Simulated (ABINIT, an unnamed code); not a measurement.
Two runs on SiO2 (P6_222).

The database entry behind the starting cell is an old determination (1926), so it need not match the best structure at ambient conditions.

The structure is hexagonal, space group P6_222 (No. 180). Conventional cell: a = 5.013 Å, b = 5.013 Å, c = 5.470 Å, α = 90.00°, β = 90.00°, γ = 120.00°. Nearest to Si lie 4 O at 1.62 Å. O has 2 Si at 1.62 Å nearest. Farther neighbours and most contacts between anions are not listed.

```
Si O
1.0
     5.01300    0.00000    0.00000
    -2.50650    4.34139    0.00000
     0.00000    0.00000    5.47000
Si O
3 6
Direct
  0.50000 0.50000 0.33333
  0.00000 0.50000 0.66667
  0.50000 0.00000 0.00000
  0.19700 0.80300 0.83333
  0.39400 0.19700 0.16667
  0.19700 0.39400 0.50000
  0.80300 0.19700 0.83333
  0.60600 0.80300 0.16667
  0.80300 0.60600 0.50000
```

The cell and positions come from the Crystallography Open Database and are kept as given unless a step says otherwise.

The first (ABINIT, G0W0 on LDA, norm-conserving files, 3×3×2 mesh, 102 bands, screening to 114.3 eV, Godby-Needs plasmon pole) moved the gap on the mesh from 5.37 eV to 8.22 eV.

What gap does the second give (unnamed code, G0W0 on LDA, PAW, 3×3×2 mesh, 102 bands, screening to 114.29 eV, contour deformation)?

8.12 eV, that is −0.10 eV from the first. The starting gaps already differ by −0.04 eV, and the corrections by −0.06 eV.

In the G0W0 run levels were corrected at 2 k points alone, so a gap called «on the mesh» is the least over those, and an edge elsewhere would be missed.

The 3×3×2 mesh is coarse for this cell (its supercell is 11 Å along the shortest edge). The RPA ε∞ on it, from the LDA start, is 2.38; such meshes misread the long-range screening, most where the gap is narrow.

Measured cost of this study's runs, whether or not they are used above (LDA, SiO2, 9 atoms), on shared hosts:

| program | run | k-mesh | cutoff | bands | empty bands | screening cutoff | frequencies | hardware | wall time |
| --- | --- | --- | --- | --- | --- | --- | --- | --- | --- |
| unnamed code | G0W0 | 3×3×2 | 420 eV | – | 78 | 114.3 eV | contour deformation | 4 threads of Arm Neoverse V2 | 6.4 s |

Each time is that of one step. Some steps read the files of earlier runs, which need not all be listed here.

[Paths, hosts, dates, memory and timing lines, banners, echoed tables and standing remarks are left out of the program output.]

[Logs are printed without paths, hosts, clocks, repeated set-up lines and the standing remarks that a program may print on its own settings, such as how far it seeks lower states.]

[Runs of the session that timed out or met a known fault of the program may be left out.]

[Hosts, paths, dates, database ids (printed as entryN), source tags and the programs' standing remarks are cut or masked in the printed files.]

[G0W0 gaps are taken among the corrected bands and points alone; a level outside them can change the order at an edge.]

[Where the unnamed code stands beside ABINIT at settings called matched, ABINIT's density can come from a denser mesh and the files from another edition; pairs whose starting gaps differed by over 0.03 eV were left out, so agreement reads better than it is.]
